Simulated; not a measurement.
# O_F (−1) in a 72-atom cell of LaOF (P4/nmm)

How does the lattice of LaOF (P4/nmm) respond to O_F at charge −1, and which states lie at the filling edge? The model is a cell of 72 host atoms with 1 F taken out and 1 O put in.

Program: an electronic-structure code. Level of theory: plane-wave PAW DFT, PBEsol; relaxation and single points of a defect supercell at fixed charge in a uniform background. Results are calculated unless marked as measured.

### Step 1. Set-up

The cell holds 72 atoms: 24 La, 25 O and 23 F. Cell: a = 9.034 Å, b = 11.427 Å, c = 11.556 Å, α = 90.0°, β = 90.0°, γ = 108.4°. It derives from LaOF (space group P4/nmm). Nearest the centre at fractional (0.667, 0.667, 0.500): O72 at 0.00 Å, La39 at 2.60 Å, La60 at 2.60 Å, La59 at 2.60 Å, La38 at 2.60 Å, F67 at 2.86 Å, F33 at 2.86 Å, F69 at 2.86 Å. The cell carries charge −1.

Screening for the image-charge correction: ε∞ = (3.78, 3.78, 3.33), ε0 = (17.99, 17.99, 12.96), computed on the host (DFPT, PBEsol, on the r2SCAN cell), and a cell off the functional's own equilibrium shifts the ionic part.

The cell's shortest repeat is 9.0 Å.

### Step 2. Geometry, PBEsol

Random displacements of about 0.05 Å break the site symmetry at the start, so that the relaxation can reach a distorted minimum if there is one. Forces are taken at one point at (¼, ¼, ¼). The cell holds 1 electron more than the neutral one, with a uniform background that keeps it neutral on the whole.

Contents of qm1.relax/input.yaml:

```yaml
crystal:
  lattice:
    - [8.08045284, 4.04022642, 0.0]
    - [-8.08045284, 8.08045284, 0.0]
    - [0.0, 0.0, 11.55571161]
  atoms:
    - { symbol: La, position: [0.16666667, 0.41666667, 0.35805185] }
    - { symbol: La, position: [0.5, 0.25, 0.35805185] }
    - { symbol: La, position: [0.83333333, 0.08333333, 0.35805185] }
    - { symbol: La, position: [0.16666667, 0.16666667, 0.14194815] }
    - { symbol: La, position: [0.5, 0.0, 0.14194815] }
    - { symbol: La, position: [0.83333333, 0.33333333, 0.14194815] }
    - { symbol: O, position: [0.0, 0.0, 0.25] }
    - { symbol: O, position: [0.33333333, 0.33333333, 0.25] }
    - { symbol: O, position: [0.66666667, 0.16666667, 0.25] }
    - { symbol: O, position: [0.0, 0.25, 0.25] }
    - { symbol: O, position: [0.33333333, 0.08333333, 0.25] }
    - { symbol: O, position: [0.66666667, 0.41666667, 0.25] }
    - { symbol: F, position: [0.0, 0.25, 0.0] }
    - { symbol: F, position: [0.33333333, 0.08333333, 0.0] }
    - { symbol: F, position: [0.66666667, 0.41666667, 0.0] }
    - { symbol: F, position: [0.0, 0.0, 0.0] }
    - { symbol: F, position: [0.33333333, 0.33333333, 0.0] }
    - { symbol: F, position: [0.66666667, 0.16666667, 0.0] }
    - { symbol: La, position: [0.16666667, 0.41666667, 0.85805185] }
    - { symbol: La, position: [0.5, 0.25, 0.85805185] }
    - { symbol: La, position: [0.83333333, 0.08333333, 0.85805185] }
    - { symbol: La, position: [0.16666667, 0.16666667, 0.64194815] }
    - { symbol: La, position: [0.5, 0.0, 0.64194815] }
    - { symbol: La, position: [0.83333333, 0.33333333, 0.64194815] }
    - { symbol: O, position: [0.0, 0.0, 0.75] }
    - { symbol: O, position: [0.33333333, 0.33333333, 0.75] }
    - { symbol: O, position: [0.66666667, 0.16666667, 0.75] }
    - { symbol: O, position: [0.0, 0.25, 0.75] }
    - { symbol: O, position: [0.33333333, 0.08333333, 0.75] }
    - { symbol: O, position: [0.66666667, 0.41666667, 0.75] }
    - { symbol: F, position: [0.0, 0.25, 0.5] }
    - { symbol: F, position: [0.33333333, 0.08333333, 0.5] }
    - { symbol: F, position: [0.66666667, 0.41666667, 0.5] }
    - { symbol: F, position: [0.0, 0.0, 0.5] }
    - { symbol: F, position: [0.33333333, 0.33333333, 0.5] }
    - { symbol: F, position: [0.66666667, 0.16666667, 0.5] }
    - { symbol: La, position: [0.16666667, 0.91666667, 0.35805185] }
    - { symbol: La, position: [0.5, 0.75, 0.35805185] }
    - { symbol: La, position: [0.83333333, 0.58333333, 0.35805185] }
    - { symbol: La, position: [0.16666667, 0.66666667, 0.14194815] }
    - { symbol: La, position: [0.5, 0.5, 0.14194815] }
    - { symbol: La, position: [0.83333333, 0.83333333, 0.14194815] }
    - { symbol: O, position: [0.0, 0.5, 0.25] }
    - { symbol: O, position: [0.33333333, 0.83333333, 0.25] }
    - { symbol: O, position: [0.66666667, 0.66666667, 0.25] }
    - { symbol: O, position: [0.0, 0.75, 0.25] }
    - { symbol: O, position: [0.33333333, 0.58333333, 0.25] }
    - { symbol: O, position: [0.66666667, 0.91666667, 0.25] }
    - { symbol: F, position: [0.0, 0.75, 0.0] }
    - { symbol: F, position: [0.33333333, 0.58333333, 0.0] }
    - { symbol: F, position: [0.66666667, 0.91666667, 0.0] }
    - { symbol: F, position: [0.0, 0.5, 0.0] }
    - { symbol: F, position: [0.33333333, 0.83333333, 0.0] }
    - { symbol: F, position: [0.66666667, 0.66666667, 0.0] }
    - { symbol: La, position: [0.16666667, 0.91666667, 0.85805185] }
    - { symbol: La, position: [0.5, 0.75, 0.85805185] }
    - { symbol: La, position: [0.83333333, 0.58333333, 0.85805185] }
    - { symbol: La, position: [0.16666667, 0.66666667, 0.64194815] }
    - { symbol: La, position: [0.5, 0.5, 0.64194815] }
    - { symbol: La, position: [0.83333333, 0.83333333, 0.64194815] }
    - { symbol: O, position: [0.0, 0.5, 0.75] }
    - { symbol: O, position: [0.33333333, 0.83333333, 0.75] }
    - { symbol: O, position: [0.66666667, 0.66666667, 0.75] }
    - { symbol: O, position: [0.0, 0.75, 0.75] }
    - { symbol: O, position: [0.33333333, 0.58333333, 0.75] }
    - { symbol: O, position: [0.66666667, 0.91666667, 0.75] }
    - { symbol: F, position: [0.0, 0.75, 0.5] }
    - { symbol: F, position: [0.33333333, 0.58333333, 0.5] }
    - { symbol: F, position: [0.66666667, 0.91666667, 0.5] }
    - { symbol: F, position: [0.0, 0.5, 0.5] }
    - { symbol: F, position: [0.33333333, 0.83333333, 0.5] }
    - { symbol: O, position: [0.66666667, 0.66666667, 0.5] }
  host:
    repeats: [1, 2, 2]
    atoms:
      - { symbol: La, position: [0.16666667, 0.83333333, 0.71610369] }
      - { symbol: La, position: [0.5, 0.5, 0.71610369] }
      # ... 16 more atoms of the perfect host
total_charge: -1
basis:
  ecutwfc: 420
  xc_grid: 2
hamiltonian:
  xc: pbesol
kpoints:
  mp_grid: { grid: [1, 1, 1], shift: [0.25, 0.25, 0.25] }
scf:
  occupations: { method: fixed }
  max_iter: 60
output:
  forces: true
  charged_corrections:
    epsilon: [3.78, 3.78, 3.33]
    static_epsilon: [17.99, 17.99, 12.96]
    defect_position: [0.666667, 0.666667, 0.5]
relax:
  f_tol: 0.02
  max_steps: 80
  random_displacement: { amplitude: 0.05, seed: 6377 }
checkpoint:
  write: "../qm1.relax.run"
  compress: false
  write_wavefunctions: true
  write_every: 100000
```

On the command line:

```bash
$ dft run input.yaml --threads 4 --pin off --max-ram 7536MiB --backend cpu --events-out ev --progress --plain --runs-dir out
```

Numbers of over 12 decimals in the logs are rounded to 6 here.

Output:

```text
[... repeated set-up lines and file paths are left out, and long positions are rounded to six places ...]
Engine: dft, aarch64-unknown-linux-gnu
Pseudopotentials: kind: paw
Pseudopotential: La, paw, valence charge 11, recommended cutoff 420 eV (normal), La.paw
Pseudopotential: O, paw, valence charge 6, recommended cutoff 420 eV (normal), O.paw
Pseudopotential: F, paw, valence charge 7, recommended cutoff 420 eV (normal), F.paw
Functional definition: PBEsol
  exchange = pbesol_x
  correlation = pbesol_c
Crystal: 72 atoms, lattice volume = 1131.773 Å³
Basis set: ecut = 420 eV, 22109 PW (Γ), exchange–correlation on 128×160×160 points (8 copies of the dense FFT grid, shifted against one another)
Bands: 360, of which v1, the nominal top of the filled ones, is band 288 counted from 1 (287 counted from 0)
Symmetry: 1 space group operations
k-points: 1
Non-local potential: La, projectors of the file, l = 0: 3, l = 1: 2, l = 2: 2, l = 3: 3
Non-local potential: O, projectors of the file, l = 0: 2, l = 1: 2, l = 2: 1
Non-local potential: F, projectors of the file, l = 0: 2, l = 1: 2, l = 2: 1
PAW form: soft (Blöchl's): semilocal exchange-correlation on the pseudo side does not see the compensation charge
PAW frozen core: La, regenerated for the run's functional, and the local potential with it (the file was generated under x = pbe(κ = 0.804, μ = 0.219515), c = pbe(β = 0.066725))
PAW frozen core: O, regenerated for the run's functional, and the local potential with it (the file was generated under x = pbe(κ = 0.804, μ = 0.219515), c = pbe(β = 0.066725))
PAW frozen core: F, regenerated for the run's functional, and the local potential with it (the file was generated under x = pbe(κ = 0.804, μ = 0.219515), c = pbe(β = 0.066725))
PAW one-centre angular grid: La, 590 points (default); XC on 64 Gauss nodes
PAW one-centre angular grid: O, 110 points (default); XC on 64 Gauss nodes
PAW one-centre angular grid: F, 110 points (default); XC on 64 Gauss nodes
Initial density: superposition of atomic densities (neutral atoms scaled as one to the charged cell's electrons: chi_scale 0, normalization atom), corrected by the library's trained network
Initial wavefunctions: pseudopotential atomic-orbital guess
Functional: x = pbesol(κ = 0.804, μ = 0.123457), c = pbesol(β = 0.046)
SCF iter   1: F=—  HF=-180440.314352 eV  |F-HF|=—  |Δ(HF+E_count)|=         —  Δρ=1.95e-2  dr2=3.32e0  ethr=1.77e-3  ⟨swp⟩=5.0  Hψ=1274  notcnv=0  defer=65
preconditioner: auto → Resta (q_TF=auto, 2.438 Å⁻¹)  ε∞=4.7  [insulator: Δε(μ)=3.103 eV  Ē_g=13.144 eV  n_scr=286 (ndim 8)  ℏωp=25.4 eV  f_vac=0.075  ε∞_Penn≈4.7]
SCF iter   2: F=—  HF=-180439.556050 eV  |F-HF|=—  |Δ(HF+E_count)|=   7.58e-1  Δρ=5.57e-3  dr2=2.58e-1  ethr=5.77e-4  ⟨swp⟩=3.0  Hψ=666  notcnv=0  defer=65
SCF iter   3: F=—  HF=-180439.507680 eV  |F-HF|=—  |Δ(HF+E_count)|=   4.84e-2  Δρ=1.56e-3  dr2=3.62e-2  ethr=4.47e-5  ⟨swp⟩=4.0  Hψ=448  notcnv=0  defer=70
SCF iter   4: F=—  HF=-180439.507806 eV  |F-HF|=—  |Δ(HF+E_count)|=   1.26e-4  Δρ=1.02e-3  dr2=1.08e-2  ethr=6.29e-6  ⟨swp⟩=4.0  Hψ=567  notcnv=0  defer=70
SCF iter   5: F=—  HF=-180439.506619 eV  |F-HF|=—  |Δ(HF+E_count)|=   1.19e-3  Δρ=2.30e-4  dr2=8.45e-4  ethr=1.87e-6  ⟨swp⟩=3.0  Hψ=651  notcnv=0  defer=70
SCF iter   6: F=—  HF=-180439.507502 eV  |F-HF|=—  |Δ(HF+E_count)|=   8.83e-4  Δρ=1.98e-4  dr2=4.47e-4  ethr=1.47e-7  ⟨swp⟩=3.0  Hψ=590  notcnv=0  defer=70
SCF iter   7: F=—  HF=-180439.507495 eV  |F-HF|=—  |Δ(HF+E_count)|=   6.65e-6  Δρ=6.67e-5  dr2=4.35e-5  ethr=7.76e-8  ⟨swp⟩=3.0  Hψ=517  notcnv=0  defer=70
SCF iter   8: F=—  HF=-180439.507540 eV  |F-HF|=—  |Δ(HF+E_count)|=   4.48e-5  Δρ=3.06e-5  dr2=1.27e-5  ethr=1.74e-9  ⟨swp⟩=6.0  Hψ=1190  notcnv=0
SCF iter   9: F=-180439.507547 eV  HF=-180439.507547 eV  |F-HF|=6.07e-7  |Δ(HF+E_count)|=   7.37e-6  Δρ=1.68e-5  dr2=3.01e-6  ethr=1.74e-9  ⟨swp⟩=5.0  Hψ=1015  notcnv=0
SCF 1 converged in 9 iterations: F = -180439.507547 eV  dr2 = 3.01e-6
  greatest PAW one-centre occupation: 0.973 electrons in one spin orbital (limit 2), on the La atom at site 36 (counted from 0), in its partial waves of l = 0
relax step   1: F+E_penalty+E_count = -180439.50754680 eV  Δ(F+E_penalty+E_count) = +0.000e0 eV  max|allowed force component| = 2.743e0 eV/Å  Δτ_max = 0.0000 Å  (9 SCF iters, dr2 threshold 1.00e-5 eV, accepted)
[... the SCF cycles and remarks between the steps are left out from here to the last step ...]
relax step   2: F+E_penalty+E_count = -180440.95513900 eV  Δ(F+E_penalty+E_count) = -1.448e0 eV  max|allowed force component| = 9.590e-1 eV/Å  Δτ_max = 0.1941 Å  (7 SCF iters, dr2 threshold 1.00e-4 eV, accepted)
relax step   3: F+E_penalty+E_count = -180441.38675026 eV  Δ(F+E_penalty+E_count) = -4.316e-1 eV  max|allowed force component| = 1.092e-1 eV/Å  Δτ_max = 0.0691 Å  (6 SCF iters, dr2 threshold 5.75e-5 eV, accepted)
relax step   4: F+E_penalty+E_count = -180441.39227719 eV  Δ(F+E_penalty+E_count) = -5.527e-3 eV  max|allowed force component| = 1.757e-2 eV/Å  Δτ_max = 0.0170 Å  (7 SCF iters, dr2 threshold 7.45e-7 eV, accepted)
iter 1 solved again at ethr=1.59e-11 eV; its pass at ethr=3.10e-3 eV (dr2=9.15e-8 eV) is discarded
SCF iter   1: F=—  HF=-180441.392853 eV  |F-HF|=—  |Δ(HF+E_count)|=         —  Δρ=3.24e-6  dr2=9.07e-8  ethr=1.59e-11  ⟨swp⟩=1.0  Hψ=874  notcnv=0  defer=70
SCF iter   2: F=—  HF=-180441.392277 eV  |F-HF|=—  |Δ(HF+E_count)|=   5.75e-4  Δρ=1.47e-6  dr2=3.07e-8  ethr=1.58e-11  ⟨swp⟩=4.0  Hψ=1228  notcnv=0
SCF iter   3: F=-180441.392277 eV  HF=-180441.392277 eV  |F-HF|=1.53e-8  |Δ(HF+E_count)|=   1.83e-8  Δρ=8.50e-7  dr2=1.40e-8  ethr=5.33e-12  ⟨swp⟩=2.0  Hψ=889  notcnv=0
SCF 5 converged in 3 iterations: F = -180441.392277 eV  dr2 = 1.40e-8
relax step   5: F+E_penalty+E_count = -180441.39227723 eV  Δ(F+E_penalty+E_count) = -3.618e-8 eV  max|allowed force component| = 1.758e-2 eV/Å  Δτ_max = 0.0000 Å  (3 SCF iters, accepted)
NSCF: frozen V_eff on 1 k-points
the band table was solved once a step of the walk had ended and its energy, with any forces and stress, was formed, with the checks that follow a solve (1902 applications of the Hamiltonian). They found nothing against the state; [...]
SCF converged after 3 iterations
Free energy (F): -180441.392277 eV
Harris-Foulkes:  -180441.392277 eV  (|F-HF|=1.53e-8)
Internal energy: -180441.392277 eV  (E = F + TS)
E sigma→0 (E₀):  -180441.392277 eV
Fermi energy:    8.283938 eV
--- Per-component energies (eV) ---
  E_band       = -976.991737
  E_kinetic    = 13779.994240
  E_local      = -28949.258741  (includes V_loc(G=0)·N_el)
  E_nonlocal   = 5258.782579
  E_hartree    = 10593.719599
  E_xc         = -6996.266449
  E_vxc        = -8263.362860  (∫ρ·V_xc dr)
  E_paw        = -136169.970525  (= ΣΔE_a)
  E_vpaw       = -3990.693701  (= ΣTr[D̂ρ^β])
  E_aug_tail   = 0.107564  (compensation charges beyond the density's cutoff)
  E_ewald      = -37964.427150
  E_core_change = 5.926605  (= ΣΔE_core)
  E_smearing   = -0.000000  (= −TS)
  E_closure    = 0.000000  (closes the sum)
  E_deformation_potential = -18.738215  (in the stress; not in F)
  Σ components = -180441.392277   (vs F -180441.392277, Δ=0.00e0)
--- Forces (eV/Å), atoms counted from 1 ---
  atom   1  La    -0.00050701    -0.01758034    -0.00521066
  atom   2  La     0.00148573    -0.00828593     0.00446293
  [... 30 atoms left out ...]
  atom  33  F     -0.00162675     0.00903307    -0.00076806
  [... 4 atoms left out ...]
  atom  38  La    -0.00709558     0.00939184    -0.00795522
  atom  39  La     0.00058766    -0.00629628    -0.00652972
  [... 19 atoms left out ...]
  atom  59  La     0.00323260    -0.00596116     0.00758360
  atom  60  La    -0.00692144     0.00919723     0.00826022
  [... 2 atoms left out ...]
  atom  63  O      0.00204255     0.00011294     0.00244287
  [... 3 atoms left out ...]
  atom  67  F     -0.00181605    -0.00290137     0.00096504
  atom  68  F     -0.00412960    -0.00156912     0.00359524
  atom  69  F      0.00336950    -0.00657332     0.00317078
  [... 2 atoms left out ...]
  atom  72  O      0.00241383    -0.00380663    -0.00777957
  max |Σ_I F_I| component: 3.09e-5 eV/Å
--- Charged-cell corrections in eV (Makov–Payne, q = -1.000 e, ε = [17.990, 17.990, 12.960]) ---
  F (periodic)     = -180441.392277  (uncorrected; the corrections below are reported, never added to it)
  E_corr1          = +0.116269  (monopole, q²α_M/2ε̄L, of the cell on which ε is isotropic)
  F Makov-Payne    = -180441.276008  (F + E_corr1; no measured alignment; for a localised charge, not one spread in a band: unchecked)
  no potential alignment in this run, which stands beside a crystal: run the host's input off dft write-host-input, and read the two finished runs by dft place-levels (neither reads a slab, a wire or a sheet, whose cell leaves a vacuum)
--- Band table (eV) ---
  k-point 0: bands = ["-21.3426", "-21.3038", "-21.2940", "-21.2664", [... 352 left out ...] "13.7368", "13.7373", "13.7403", "13.7426"]
--- Relaxed structure (5 steps of the walk, 5 accepted, 0 SCFs on fresh bases) ---
  F+E_penalty+E_count = -180441.39227723 eV   max|allowed force component| = 1.758e-2 eV/Å
  atoms:
    - { symbol: La, position: [0.164768, 0.416852, 0.357881] }
    - { symbol: La, position: [0.499106, 0.249882, 0.357412] }
    [... 30 atoms left out ...]
    - { symbol: F, position: [0.664919, 0.409390, 0.499842] }
    [... 4 atoms left out ...]
    - { symbol: La, position: [0.508153, 0.745798, 0.365449] }
    - { symbol: La, position: [0.824546, 0.587261, 0.365454] }
    [... 19 atoms left out ...]
    - { symbol: La, position: [0.508014, 0.508128, 0.634664] }
    - { symbol: La, position: [0.824703, 0.824874, 0.634619] }
    [... 2 atoms left out ...]
    - { symbol: O, position: [0.666327, 0.666516, 0.754313] }
    [... 3 atoms left out ...]
    - { symbol: F, position: [0.009586, 0.752495, 0.500066] }
    - { symbol: F, position: [0.323334, 0.580607, 0.500045] }
    - { symbol: F, position: [0.667485, 0.923662, 0.499712] }
    [... 2 atoms left out ...]
    - { symbol: O, position: [0.666420, 0.666646, 0.500144] }
```

The job ended after 1.8 min (4 threads of Arm Neoverse V2, shared host; peak memory 2.4 GiB).

The steps of the relaxation:

| step | energy less that of the first step (eV) | largest force component (eV/Å) |
| --- | --- | --- |
| 1 | 0.0000 | 2.7433 |
| 2 | -1.4476 | 0.9590 |
| 3 | -1.8792 | 0.1092 |
| 4 | -1.8847 | 0.0176 |
| 5 | -1.8847 | 0.0176 |

The atoms that moved most (Å, from the sites as typed, ahead of the random displacement, the mean shift of all atoms taken out):

| atom | dx | dy | dz | length |
| --- | --- | --- | --- | --- |
| La38 | 0.102 | 0.002 | 0.088 | 0.134 |
| La39 | -0.101 | -0.001 | 0.088 | 0.134 |
| La60 | 0.000 | -0.101 | -0.082 | 0.130 |
| La59 | 0.001 | 0.101 | -0.082 | 0.130 |
| F67 | 0.059 | 0.061 | 0.003 | 0.085 |
| F68 | -0.057 | -0.060 | 0.003 | 0.083 |
| F69 | -0.048 | 0.062 | -0.001 | 0.079 |
| F33 | 0.046 | -0.063 | 0.001 | 0.079 |

The largest force component ends at 0.0176 eV/Å, within the tolerance of 0.02 eV/Å. The energy fell by 1.88 eV, counted from the randomly displaced start.

Neighbours of O72 at the end:

| atom | distance (Å) |
| --- | --- |
| La60 | 2.469 |
| La38 | 2.470 |
| La39 | 2.471 |
| La59 | 2.471 |
| F69 | 2.934 |
| F33 | 2.936 |
| O63 | 2.937 |
| O45 | 2.939 |
| F68 | 2.940 |
| F67 | 2.941 |

(Part 1 of 2 ends here.)

[Logs are printed without paths, hosts, clocks, repeated set-up lines and the standing remarks that a program may print on its own settings, such as how far it seeks lower states.]

[Hosts, paths, dates, database ids (printed as entryN), source tags and the programs' standing remarks are cut or masked in the printed files.]

[A defect's name tells the site on which it was built; relaxed atoms can leave that site.]

[For some hosts the program warned that the k-mesh of the response run may be too coarse for force constants and the static dielectric constant; such warnings are not shown here.]
